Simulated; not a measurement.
# Charge state −1 of Sr_Mg in MgF2 (P4_2/mnm), part 2 of 2

How does the lattice of MgF2 (P4_2/mnm) respond to Sr_Mg at charge −1, and which states lie at the filling edge? The model is a cell of 72 host atoms with 1 Mg taken out and 1 Sr put in.

Plane-wave PAW DFT, PBEsol; relaxation and single points of a defect supercell at fixed charge in a uniform background.

So far: Starting point; Geometry, PBEsol.

### Step 3. Single point

Level of this step: plane-wave PAW DFT, PBEsol; single point of a charged defect supercell on the structure relaxed with PBEsol; PAW set soft_1.

Defect states can disperse in a cell of this size, so the energy is taken again at a 2×2×2 shifted mesh, on the relaxed structure. This run also reports how far each state near the gap is spread, and the spin density at the nuclei.

The sampling is now a 2×2×2 shifted mesh.

Contents of qm1_M1.point/input.yaml:

```yaml
crystal:
  checkpoint: "../qm1_M1.relax.run"
  host: checkpoint
total_charge: -1
basis:
  ecutwfc: 420
  xc_grid: 2
hamiltonian:
  xc: pbesol
  pseudopotentials: { kind: paw, paw: { folder: soft_1 }, xc_functional: pbe }
kpoints:
  mp_grid: { grid: [2, 2, 2], shift: [0.5, 0.5, 0.5] }
magnetization:
  spin_polarized: true
  initial_magnetization: 1
  spin_locking: { lock_magnetization: hard }
scf:
  occupations: { method: fermi_dirac, width: 0.01 }
  max_iter: 60
output:
  forces: true
  eigenvalues: true
  charged_corrections:
    epsilon: [2.03, 2.03, 2.06]
    static_epsilon: [5.73, 5.73, 4.84]
    defect_position: [0.5, 0.5, 0.666667]
  eigenstates: { localisation: true }
  populations: true
  efg: {}
  band_densities: [{ bands: [v1, v1] }, { bands: [c1, c1] }]
  write_density: true
  write_potential: true
  volumetric_format: npy
checkpoint:
  read: "../qm1_M1.relax.run"
  write: "../qm1_M1.point.run"
  compress: false
  write_wavefunctions: false
  write_every: 100000
```

Started as:

```
$ dft run input.yaml --threads 4 --pin off --max-ram 7536MiB --backend cpu --events-out ev --progress --plain --runs-dir out
```

Numbers of over 12 decimals in the logs are rounded to 6 here.

Log:

```text
[...]
crystal.checkpoint: the structure is that of <dir>, a `relax` run, at its step 5: its result, under pbesol at a charge of -1 e; 72 atoms read, 0 with a starting moment; crystal.structure_sha256 for this input is
Sr: output.efg is read without spin–orbit coupling, which moves field gradients at and beside such atoms by some per cent and up to a factor of two; PAW files take it under magnetization.noncollinear and magnetization.spin_orbit
[...]
Crystal: 72 atoms, lattice volume = 791.292 Å³
Basis set: ecut = 420 eV, 15483 PW (Γ), exchange–correlation on 128×128×128 points (8 copies of the dense FFT grid, shifted against one another)
Bands: 361, of which v1, the nominal top of the filled ones, is band 289 counted from 1 (288 counted from 0)
Symmetry: 1 space group operations
[...]
k-points: 4 of 8 (time reversal used)
[...]
Starting moments: Σ|m| = 1 μB on 72 of 72 sites; this step starts from the density that it was given
[...]
iter 1 solved again at ethr=6.28e-7 eV; its pass at ethr=3.10e-3 eV (dr2=3.63e-3 eV) is discarded
[...]
SCF iter   5: F=-86000.776536 eV  HF=-86000.776536 eV  |F-HF|=1.02e-10  |Δ(HF+E_count)|=   1.49e-7  Δρ=1.11e-6 (↑1.11e-6 ↓1.08e-6)  dr2=3.11e-8  dr2_m=4.76e-10  M=1.000 μB ∫|m|=1.014 μB  ethr=1.73e-11  ⟨swp⟩=14.5  Hψ=21891  notcnv=0
SCF 1 converged in 5 iterations: F = -86000.776536 eV  dr2 = 3.11e-8
[...]
SCF converged after 5 iterations
Magnetization: 1.0000 μB (289.0000 up, 288.0000 down)
Absolute magnetization: 1.0147 μB (∫|ρ↑−ρ↓|, with the PAW one-centre terms)
[...]
Per-site moments (μB) at R_I (Å): [(0.00350069, 0.819066), (0.00346047, 0.812254), (0.00232245, 0.821031), [... 69 left out ...]
Free energy (F): -86000.776536 eV
[...]
Internal energy: -86000.776536 eV  (E = F + TS)
E sigma→0 (E₀):  -86000.776536 eV
Fermi energy:    9.934866 (↑ 10.497996, ↓ 6.169032) eV
[...]
--- Forces (eV/Å), atoms counted from 1 ---
  atom   1  Mg    -0.00021172     0.00007744    -0.00163592
  atom   2  Mg     0.00016496     0.00017391     0.00156949
  [... 12 atoms left out ...]
  atom  15  F     -0.00097533    -0.00146566     0.00259772
  [... 12 atoms left out ...]
  atom  28  F      0.00109460     0.00159125     0.00599886
  [... 5 atoms left out ...]
  atom  34  F     -0.00156111    -0.00042060    -0.00644230
  [... 13 atoms left out ...]
  atom  48  F      0.00164681     0.00028013     0.00628586
  [... 4 atoms left out ...]
  atom  53  F      0.00052117     0.00186296    -0.00108854
  atom  54  F     -0.00119482    -0.00184711    -0.00669730
  [... 1 atom left out ...]
  atom  56  Mg     0.00007907     0.00012611     0.00285929
  [... 5 atoms left out ...]
  atom  62  Mg     0.00064485     0.00055992    -0.00266966
  [... 5 atoms left out ...]
  atom  68  Sr     0.00069019    -0.00031291     0.00024897
  [... 2 atoms left out ...]
  atom  71  F      0.00068070     0.00126971    -0.00268318
  [... 1 atom left out ...]
  max |Σ_I F_I| component: 3.65e-6 eV/Å
--- PAW observables at the nuclei: V_zz in 10²¹ V/m², potentials from the cell's mean, atoms counted from 1 ---
  [... 28 lines on atoms farther from the defect left out ...]
  atom  15  F  V_zz =    +3.975444   η = 0.4857   by run symmetry: allowed
            electrostatic potential = -735.989497 V   contact ρ = 3115.258837 e/Å³   contact ρ_s (e/Å³): all electrons +0.385216, valence +0.398126
  [... 24 lines on atoms farther from the defect left out ...]
  atom  28  F  V_zz =    +5.193272   η = 0.3247   by run symmetry: allowed
[...]
atom  34  F  V_zz =    +5.193605   η = 0.3246   by run symmetry: allowed
[...]
atom  48  F  V_zz =    +5.229767   η = 0.2985   by run symmetry: allowed
[...]
atom  53  F  V_zz =    -4.304466   η = 0.3067   by run symmetry: allowed
[...]
atom  54  F  V_zz =    +5.229645   η = 0.2985   by run symmetry: allowed
[...]
atom  56  Mg V_zz =    +0.671459   η = 0.7209   by run symmetry: allowed
[...]
atom  62  Mg V_zz =    +0.671145   η = 0.7204   by run symmetry: allowed
[...]
atom  68  Sr V_zz =    +7.242322   η = 0.1615   by run symmetry: allowed
[...]
atom  71  F  V_zz =    +3.975441   η = 0.4857   by run symmetry: allowed
[...]
F Makov-Payne    = n/a  (the rows are of the electrons' constant alone; dft place-levels tells what screens the charge)
[...]
--- Band table (eV; the first three rows and the last of 8) ---
[...]
[... further k-points left out ...]
--- Löwdin populations: 72 sites ---
  site symbol       q [e]    m [muB]
     0     Mg      8.3749     0.0299
     1     Mg      8.3738     0.0295
  [... 12 atoms left out ...]
    14      F      7.7859     0.0044
  [... 12 atoms left out ...]
    27      F      7.7838     0.0041
  [... 5 atoms left out ...]
    33      F      7.7838     0.0041
  [... 13 atoms left out ...]
    47      F      7.7838     0.0042
  [... 4 atoms left out ...]
    52      F      7.7774     0.0050
    53      F      7.7838     0.0042
  [... 1 atom left out ...]
    55     Mg      8.3693     0.0221
  [... 5 atoms left out ...]
    61     Mg      8.3694     0.0221
  [... 5 atoms left out ...]
    67     Sr      8.2758     0.0545
  [... 2 atoms left out ...]
    70      F      7.7859     0.0044
  [... 1 atom left out ...]
  spilling = 0.004543 (of n_electrons = 577.000000)
--- Band densities, each state counted as filled ---
  window                                       electrons  max residual (eV)  cut levels
  bands: [v1, v1]                    1.000000 + 1.000000             2.2e-4           0
  bands: [c1, c1]                    1.000000 + 1.000000             2.8e-4           0
```

Run time: 3.3 min. Hardware: 4 threads of Arm Neoverse V1, shared host; peak memory 5.3 GiB.

Reading the cycles: dr2 is the Hartree energy of the density residual (eV), the measure of convergence; HF is the Harris–Foulkes estimate of the energy, which meets the free energy F at convergence.

Under PBEsol at a 2×2×2 shifted mesh the largest force component on this structure is 0.01 eV/Å.

States next to the filling edge at the first k-point, on the run's own zero (eigenstates.tsv). The participation number counts the atoms that a state is spread over, of 72; bands count from 0.

| spin | band | energy (eV) | occupation | participation | largest share on | share |
| --- | --- | --- | --- | --- | --- | --- |
| down | 282 | 2.119 | 1.00 | 21.7 | F41 | 0.08 |
| down | 283 | 2.121 | 1.00 | 19.6 | F45 | 0.09 |
| down | 284 | 2.136 | 1.00 | 20.7 | F59 | 0.11 |
| down | 285 | 2.167 | 1.00 | 28.5 | F3 | 0.06 |
| down | 286 | 2.201 | 1.00 | 22.6 | F39 | 0.08 |
| down | 287 | 2.369 | 1.00 | 39.4 | F6 | 0.04 |
| down | 288 | 9.970 | 0.00 | 69.6 | F51 | 0.02 |
| down | 289 | 11.175 | 0.00 | 53.6 | F51 | 0.03 |
| down | 290 | 11.223 | 0.00 | 53.3 | F3 | 0.04 |
| down | 291 | 11.283 | 0.00 | 58.2 | Sr68 | 0.03 |
| down | 292 | 12.118 | 0.00 | 25.1 | Sr68 | 0.16 |
| up | 283 | 2.114 | 1.00 | 19.5 | F45 | 0.09 |
| up | 284 | 2.129 | 1.00 | 20.8 | F59 | 0.11 |
| up | 285 | 2.159 | 1.00 | 28.3 | F3 | 0.06 |
| up | 286 | 2.193 | 1.00 | 22.6 | F39 | 0.08 |
| up | 287 | 2.362 | 1.00 | 39.4 | F6 | 0.04 |
| up | 288 | 9.897 | 1.00 | 69.4 | F51 | 0.02 |
| up | 289 | 11.104 | 0.00 | 53.4 | F51 | 0.03 |
| up | 290 | 11.155 | 0.00 | 53.4 | F3 | 0.04 |
| up | 291 | 11.214 | 0.00 | 58.2 | Sr68 | 0.03 |
| up | 292 | 12.047 | 0.00 | 25.2 | Sr68 | 0.16 |
| up | 293 | 12.161 | 0.00 | 44.1 | Sr68 | 0.09 |

Under PBEsol at the first k-point of a 2×2×2 shifted mesh, the highest filled state is spin up, spread over 69 of 72 atoms, and the lowest empty one, 0.07 eV above it, is spin down, spread over 70 of 72 atoms.

Valence electrons by atom (Löwdin), nearest atoms first, with the excess over far atoms of the same element, which can also hold differences between inequivalent host sites (the log counts sites from 0):

| atom | distance from the centre (Å) | electrons | excess |
| --- | --- | --- | --- |
| Sr68 | 0.02 | 8.276 | - |
| F15 | 2.24 | 7.786 | 0.005 |
| F71 | 2.25 | 7.786 | 0.005 |
| F28 | 2.29 | 7.784 | 0.003 |
| F34 | 2.30 | 7.784 | 0.003 |
| F48 | 2.31 | 7.784 | 0.003 |
| F54 | 2.32 | 7.784 | 0.003 |
| Mg62 | 3.14 | 8.369 | -0.005 |

The atoms' spheres hold 0.20 of the 1 μB, none over 0.01 μB.

Isotropic hyperfine couplings from the contact spin densities (Fermi contact term with core polarisation, no dipolar part), the largest:

| atom | isotope | distance from the centre (Å) | contact spin density (e/Å³) | A (MHz) |
| --- | --- | --- | --- | --- |
| F53 | 19F | 3.46 | 0.623 | 388.4 |
| F51 | 19F | 3.46 | 0.622 | 388.1 |
| F33 | 19F | 3.46 | 0.613 | 382.1 |
| F35 | 19F | 3.46 | 0.612 | 381.9 |
| F46 | 19F | 5.51 | 0.546 | 340.5 |
| F52 | 19F | 5.51 | 0.546 | 340.4 |
| F30 | 19F | 5.50 | 0.542 | 337.7 |
| F36 | 19F | 5.50 | 0.542 | 337.7 |
| F10 | 19F | 4.16 | 0.526 | 327.7 |
| F16 | 19F | 4.16 | 0.526 | 327.7 |

Spin density in the ab plane at fractional z = 0.667, through the centre, with atoms of Mg and F and Sr within 0.45 Å of it.

Values in units of 1e-3 e/Å³, 13 rows by 16 columns, each cell a mean:
```
1.3 2.2 2.6 2.3 1.6 1.0 1.3 1.3 1.6 2.4 2.6 2.2 1.3 0.7 0.6 0.7
2.3 2.7 2.7 2.2 0.5 4.8 2.1 1.1 2.5 2.4 2.1 1.6 0.3 4.7 3.7 0.7
2.2 2.3 2.2 2.0 0.6 3.2 1.1 1.1 2.0 1.7 1.1 0.8 0.3 1.2 0.7 1.1
2.0 0.8 1.1 0.7 1.4 1.6 1.7 2.1 1.8 0.6 1.5 2.0 0.4 1.1 1.5 2.1
2.1 0.4 7.6 2.1 1.3 2.8 2.8 2.2 1.2 0.2 2.3 2.1 0.5 1.7 2.2 2.7
1.5 1.0 0.6 0.6 1.8 2.6 2.0 0.6 0.7 0.1 0.4 0.9 1.6 2.2 2.6 2.0
1.5 2.0 2.3 1.9 1.9 1.7 0.6 1.2 1.8 0.4 1.7 2.1 1.9 1.8 2.1 1.3
2.3 2.6 2.2 1.6 0.6 0.3 0.0 0.3 0.6 1.9 2.8 2.2 0.6 1.4 0.6 1.5
2.6 2.3 1.8 0.9 1.3 5.0 0.4 1.0 2.1 2.7 2.9 2.0 0.6 7.5 1.6 1.3
2.1 1.3 0.8 0.5 0.4 1.0 0.5 1.7 2.0 1.4 0.9 1.1 1.1 0.8 0.9 1.9
1.5 0.6 3.9 0.5 0.8 1.4 1.8 2.2 1.6 0.6 6.5 1.4 1.6 2.6 2.5 2.5
1.3 0.7 4.4 0.5 1.4 2.1 2.5 2.5 1.8 0.6 2.5 0.6 1.8 2.7 2.7 2.4
1.0 0.9 1.1 1.5 2.1 2.5 2.6 1.5 1.4 1.7 1.8 1.8 2.2 2.4 2.3 1.2
```
Columns run along a (9.3 Å), rows up along b (9.3 Å). Atoms in or near the plane, at fractional coordinates: Mg at (0.00, 0.00), F at (0.33, 0.33), F at (0.15, 0.15), Mg at (0.00, 0.50), F at (0.35, 0.84), F at (0.16, 0.65), Mg at (0.50, 0.00), F at (0.84, 0.35), F at (0.65, 0.16), Sr at (0.50, 0.50), F at (0.86, 0.85), F at (0.67, 0.67).

Electrostatic potential energy in the ab plane at fractional z = 0.667, through the centre, with atoms of Mg and F and Sr within 0.45 Å of it. With pseudopotentials it is smooth inside the atoms' cores, unlike the true potential.

Ten even steps from '0' (-67 eV) to '9' (11 eV), each cell a mean:
```
03799999998610379999999861
57899999989866789999987886
99999999546899999999953589
99999997434899999999843489
99999998546999999999965799
99999999989999999999999999
99987899999999997558999999
99843589999999995347999999
99743489999998996458999999
78865799999876788889999988
25899999998510278999999973
01799999998200058999999850
03799999998300068999999861
57899999998743589999988886
89999998668888899999744699
99999995337999999999733599
99999996447999999999855799
99999998779999999999999999
99987999999999996689999999
99744699999999973359999999
99633599999999974369999999
88855899999988887789999998
25899999999732589999999973
01799999998500179999999850
```
Columns run along a (9.3 Å; values clipped at the 3rd and 97th percentile), rows up along b (9.3 Å). Atoms in or near the plane, at fractional coordinates: Mg at (0.00, 0.00), F at (0.33, 0.33), F at (0.15, 0.15), Mg at (0.00, 0.50), F at (0.35, 0.84), F at (0.16, 0.65), Mg at (0.50, 0.00), F at (0.84, 0.35), F at (0.65, 0.16), Sr at (0.50, 0.50), F at (0.86, 0.85), F at (0.67, 0.67).

Valence density in the ab plane at fractional z = 0.667, through the centre, with atoms of Mg and F and Sr within 0.45 Å of it. It is the smooth field of the valence electrons, not physical close to the nuclei.

Values in e/Å³, 13 rows by 16 columns, each cell a mean:
```
 6  0  0  0  0  0  0  3  6  0  0  0  0  1  1  3
 0  0  0  0  1  6  4  0  0  0  0  0  1  7  5  0
 0  0  0  0  1  5  3  0  0  0  0  0  1  3  2  0
 0  0  2  1  0  0  0  0  0  0  4  3  0  0  0  0
 0  1  9  4  0  0  0  0  0  1  6  5  0  0  0  0
 3  0  1  1  0  0  0  1  2  1  0  0  0  0  0  2
15  1  0  0  0  0  1  2  2  1  0  0  0  0  0  8
 1  0  0  0  0  1  1  1  1  0  0  0  1  3  1  0
 0  0  0  0  3  9  2  0  0  0  0  0  2  9  3  0
 0  0  0  0  1  2  1  0  0  0  1  0  0  1  0  0
 0  2  7  2  0  0  0  0  0  2  8  2  0  0  0  0
 0  2  6  2  0  0  0  0  0  1  4  1  0  0  0  0
12  1  0  0  0  0  0  7 12  1  0  0  0  0  0  6
```
Columns run along a (9.3 Å), rows up along b (9.3 Å). Atoms in or near the plane, at fractional coordinates: Mg at (0.00, 0.00), F at (0.33, 0.33), F at (0.15, 0.15), Mg at (0.00, 0.50), F at (0.35, 0.84), F at (0.16, 0.65), Mg at (0.50, 0.00), F at (0.84, 0.35), F at (0.65, 0.16), Sr at (0.50, 0.50), F at (0.86, 0.85), F at (0.67, 0.67).

From the caveats of place-levels on the PBEsol run of this state at a 2×2×2 shifted mesh, each cut to its opening words:

- charge −1 (1 μB): it parts from the run at its places by a charge that spreads by about 3.9 Å along one vector (1.6 Å or more is wide), by its potential at epsilon [2.03, 2.03, [...]
- charge −1 (1 μB): a band-filling correction moves a carrier to the host's band edge, which changes its energy by -0.830 eV
- charge −1 (1 μB): its displacements don't fall off away from the defect: farther atoms stand 0.017 Å off the host's places
- charge −1 (1 μB): flagged: stability check not made

### Step 4. Outcome

```
charge                                                                 : −1
total moment                                                           : 1.00 μB, locked in the input
energy gained in the first finished relaxation of this state as set up : 5.21 eV, from the randomly displaced start
largest displacement from the ideal sites                              : 0.32 Å
neighbours of Sr68                                                     : F 2.25, F 2.25, F 2.30, F 2.30, F 2.31, F 2.31 Å
move of Sr68 off its site                                              : 0.02 Å
highest filled state at the first k-point                              : spin up, spread over 69 of 72 atoms
lowest empty state at the first k-point                                : 0.07 eV above it, spin down, spread over 70 of 72 atoms
```

What this shows: At charge −1 the cell relaxes by 5.21 eV from its start (a figure that depends in part on that start) in its first finished relaxation; after the last one (PBEsol) atoms stand up to 0.32 Å from the ideal sites; at the first k-point the highest filled state is spread over 69 of 72 atoms and the lowest empty one lies 0.07 eV above it. place-levels (PBEsol) holds charge −1 at 1 μB, and puts (0/−1) at 6.94 eV (with band filling) above the valence top, with a gap of 6.89 eV. The energy fell by 5.214 eV from the randomly displaced start; against the sites as typed, F54 ends farthest off, by 0.32 Å, once the mean shift is taken out. Against a neutral run at the same places, place-levels reads the difference in charge as wide (3.93 Å where it is widest against the cell, wide from 1.61 Å); the carrier so read can be that of either run. Under PBEsol at a 2×2×2 shifted mesh, the place-levels run that reads this state adds a band-filling term of -0.83 eV, which it does where it finds carriers beyond a band edge of the host. Under PBEsol the spin or a carrier reads as spread out; as far as it is, those hyperfine couplings shrink as the cell grows and aren't those of a centre alone. What this leaves open: PBEsol makes the gap too small and tends to spread out bound carriers.

[Logs are printed without paths, hosts, clocks, repeated set-up lines and the standing remarks that a program may print on its own settings, such as how far it seeks lower states.]

[Hosts, paths, dates, database ids (printed as entryN), source tags and the programs' standing remarks are cut or masked in the printed files.]

[A defect's name tells the site on which it was built; relaxed atoms can leave that site.]

[For some hosts the program warned that the k-mesh of the response run may be too coarse for force constants and the static dielectric constant; such warnings are not shown here.]
